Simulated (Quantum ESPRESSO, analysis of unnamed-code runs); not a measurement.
# Li2TeO3 (C2/m):H_O (0), modes by finite differences (Quantum ESPRESSO), part 2 of 2

Aim: the highest vibrational modes at H_O in Li2TeO3 (C2/m), charge 0, from forces under small displacements. Model: a cell of 48 host atoms with 1 O taken out and 1 H put in.

Quantum ESPRESSO 7.5; Quantum ESPRESSO plane-wave DFT, PBEsol, GBRV 1.5 PBEsol potentials; relaxation and finite-displacement force constants of a defect supercell.

So far: The starting structure; Relaxation.

### Step 2. Relaxation (continued)

Level of this step: Quantum ESPRESSO plane-wave DFT, PBEsol, GBRV 1.5 PBEsol potentials; relaxation of all atoms of a defect supercell at fixed charge in a uniform background (Quantum ESPRESSO).

The steps of the relaxation (22 of 29):

| step | energy less that of the first step (eV) |
| --- | --- |
| 0 | 0.0000 |
| 1 | -0.5285 |
| 3 | -1.2208 |
| 4 | -1.3299 |
| 5 | -1.3432 |
| 7 | -1.3575 |
| 8 | -1.3656 |
| 9 | -1.3725 |
| 11 | -1.3803 |
| 12 | -1.3850 |
| 13 | -1.3888 |
| 15 | -1.3927 |
| 16 | -1.3945 |
| 17 | -1.3960 |
| 19 | -1.3976 |
| 20 | -1.3981 |
| 21 | -1.3986 |
| 23 | -1.3991 |
| 24 | -1.3994 |
| 25 | -1.3996 |
| 27 | -1.3998 |
| 28 | -1.3999 |

The atoms that moved most (Å):

| atom | dx | dy | dz | length |
| --- | --- | --- | --- | --- |
| Te5 | -0.156 | -0.223 | 0.325 | 0.424 |
| H11 | -0.128 | 0.057 | -0.202 | 0.246 |
| Li4 | -0.134 | 0.073 | -0.122 | 0.196 |
| Li13 | 0.118 | 0.115 | -0.060 | 0.176 |
| Li2 | 0.062 | -0.018 | 0.020 | 0.067 |
| Li14 | 0.043 | 0.024 | 0.036 | 0.061 |
| O23 | 0.039 | -0.028 | -0.036 | 0.060 |
| O48 | -0.033 | 0.002 | 0.046 | 0.057 |

From the first step to the last the energy fell by 1.400 eV, and the largest move was 0.42 Å (Te5).

### Step 3. Displaced atoms

Forces at +u and −u give one row of force constants by a central difference; the threshold is tighter, since small differences of forces are read.

4 atoms, the light atom and those nearest to it (Li4, H11, Li13 and Li38) are moved by ±0.015 Å along x, y and z, one at a time: 24 runs. The first:

The input, pw.in:

```
&CONTROL
  calculation = 'scf'
  prefix = 'pwscf'
  outdir = './tmp'
  pseudo_dir = './pseudo'
  tprnfor = .true.
  disk_io = 'low'
/
&SYSTEM
  ibrav = 0
  nat = 48
  ntyp = 4
  ecutwfc = 45
  ecutrho = 360
  nbnd = 126
  occupations = 'smearing'
  smearing = 'fd'
  degauss = 0.00073499
  nspin = 2
  starting_magnetization(1) = 0.1667
  starting_magnetization(2) = 0.0833
  starting_magnetization(3) = 0.0833
  starting_magnetization(4) = 0.5
  tot_magnetization = 1
  nosym = .true.
/
&ELECTRONS
  conv_thr = 1d-09
  electron_maxstep = 100
  mixing_beta = 0.3
  startingpot = 'file'
  startingwfc = 'file'
/
ATOMIC_SPECIES
Li     6.9400 li_pbesol_v1.4.uspp.F.UPF
Te   127.6000 te_pbesol_v1.uspp.F.UPF
O     15.9990 o_pbesol_v1.2.uspp.F.UPF
H      1.0080 h_pbesol_v1.4.uspp.F.UPF
CELL_PARAMETERS angstrom
   5.1604038725   -9.6331279588   -0.0241254601
   5.1604038725    9.6331279588   -0.0241254601
  -1.1404034255    0.0000000000   13.0384117168
ATOMIC_POSITIONS crystal
Li     0.1811889679    0.0224530533    0.0703168855
Li     0.0277031734    0.1843800159    0.0710690915
[... 1 atom line left out ...]
Li     0.3181849344    0.4786224330    0.9201877337
Te     0.3713638812    0.3443753239    0.1855712401
[... 5 atom lines left out ...]
H      0.3302326915    0.4800905721    0.0771684128
[... 1 atom line left out ...]
Li     0.1775094794    0.5264686623    0.0649457950
[... 24 atom lines left out ...]
Li     0.5246593699    0.6781392114    0.0706369104
[... 9 atom lines left out ...]
O      0.5076282634    0.6592313818    0.9186845705
K_POINTS gamma
```

Run with:

```console
> OMP_NUM_THREADS=1 mpirun -n 4 pw.x -in pw.in > pw.out
```

The program printed:

```text
[shortened: banners, details of potentials and solvers, and blank lines are left out]
[banner, memory and clock lines left out]
     gamma-point specific algorithms are used
     bravais-lattice index     =            0
     lattice parameter (alat)  =      20.6515  a.u.
     unit-cell volume          =    8744.2927 (a.u.)^3
     number of atoms/cell      =           48
     number of atomic types    =            4
     number of electrons       =       235.00 (up: 118.00, down: 117.00)
     number of Kohn-Sham states=          126
     kinetic-energy cutoff     =      45.0000  Ry
     charge density cutoff     =     360.0000  Ry
     scf convergence threshold =      1.0E-09
     mixing beta               =       0.3000
     number of iterations used =            8  plain     mixing
     Exchange-correlation= SLA  PW   PSX  PSC
                           (   1   4  10   8   0   0   0)
     crystal axes: (cart. coord. in units of alat)
[...]
total energy              =   -1185.52377853 Ry
     estimated scf accuracy    <       0.00834727 Ry
     total magnetization       =     1.00 Bohr mag/cell
[...]
iteration # 11     ecut=    45.00 Ry     beta= 0.30
[...]
k = 0.0000 0.0000 0.0000 ( 22253 PWs)   bands (ev):
   -43.3122 -43.2369 -43.1516 -43.0516 -43.0056 -42.9936 -42.9924 -42.9877
[...]
k = 0.0000 0.0000 0.0000 ( 22253 PWs)   bands (ev):
   -43.3074 -43.2257 -43.1405 -43.0516 -43.0056 -42.9935 -42.9923 -42.9876
[...]
the spin up/dw Fermi energies are     1.4900    0.0415 ev
!    total energy              =   -1185.52242016 Ry
     estimated scf accuracy    <          9.0E-10 Ry
[...]
total magnetization       =     1.00 Bohr mag/cell
     absolute magnetization    =     1.05 Bohr mag/cell
     convergence has been achieved in  11 iterations
     Forces acting on atoms (cartesian axes, Ry/au):
     atom    1 type  1   force =     0.00006468   -0.00008421   -0.00003232
[...]
Total force =     0.004384     Total SCF correction =     0.000060
```

Force on H11 when it is itself moved (eV/Å):

| move | Fx | Fy | Fz |
| --- | --- | --- | --- |
| −x | 0.0264 | -0.0015 | -0.0025 |
| +x | -0.0239 | 0.0078 | 0.0007 |
| −y | -0.0028 | 0.0300 | -0.0043 |
| +y | 0.0065 | -0.0243 | 0.0023 |
| −z | 0.0000 | 0.0000 | 0.0293 |
| +z | 0.0033 | 0.0066 | -0.0306 |

### Step 4. The modes

The force constants among the moved atoms are symmetrised, corrected on the diagonal by the sum over all atoms, weighted by the masses and diagonalised.

Frequencies (cm⁻¹): 270, 291, 343, 366, 400, 454, 469, 495, 522, 624, 737, 770.

The highest, neighbours within 1.3 cm⁻¹ together:

| mode (cm⁻¹) | modes | mostly on | share |
| --- | --- | --- | --- |
| 770 | 1 | H11 | 0.98 |
| 737 | 1 | H11 | 0.97 |
| 624 | 1 | H11 | 0.86 |
| 522 | 1 | 2 Li atoms | 0.99 |
| 495 | 1 | Li38 | 0.92 |
| 469 | 1 | 2 Li atoms | 0.91 |
| 454 | 1 | Li4 | 0.82 |
| 400 | 1 | Li13 | 0.90 |

With one mass changed (modes that lie mostly on that atom and can be followed):

| atom | new mass (u) | mode (cm⁻¹) | with the new mass (cm⁻¹) | old over new |
| --- | --- | --- | --- | --- |
| H11 | 2.014 | 770 | 561 | 1.373 |
| H11 | 2.014 | 737 | 536 | 1.376 |

### Step 5. Results

| Item | Value |
| --- | --- |
| atoms displaced | 4 |
| highest modes | 770, 737, 624, 522 cm⁻¹ |
| highest mode lies on | H11, share 0.98 |

**Reading.** The highest mode lies at 770 cm⁻¹, with a share of 0.98 on H11. In the relaxed cell the nearest neighbours of H11 are Li13 at 2.00 Å, Li38 at 2.04 Å and Li4 at 2.05 Å. Whether the electrons beyond those of H⁺ bind to the hydrogen or fill the cell's lowest conduction state wasn't tested here. A mass of 2.01 u on H11 moves the 770 cm⁻¹ mode to 561 cm⁻¹, a ratio of 1.373 against 1.414 for the atom alone on a fixed wall. The host's spectrum isn't part of this session; modes inside it are discrete here only because the other atoms are held. Limits: harmonic modes at zero temperature, one cell at the zone centre, and PBEsol's own bond lengths, which move frequencies by a few per cent; hydrogen in a bridge or a short hydrogen bond is strongly anharmonic, and modes on the outer displaced atoms depend on the cut.

[Logs are printed without paths, hosts, clocks, repeated set-up lines and the standing remarks that a program may print on its own settings, such as how far it seeks lower states.]

[Hosts, paths, dates, database ids (printed as entryN), source tags and the programs' standing remarks are cut or masked in the printed files.]
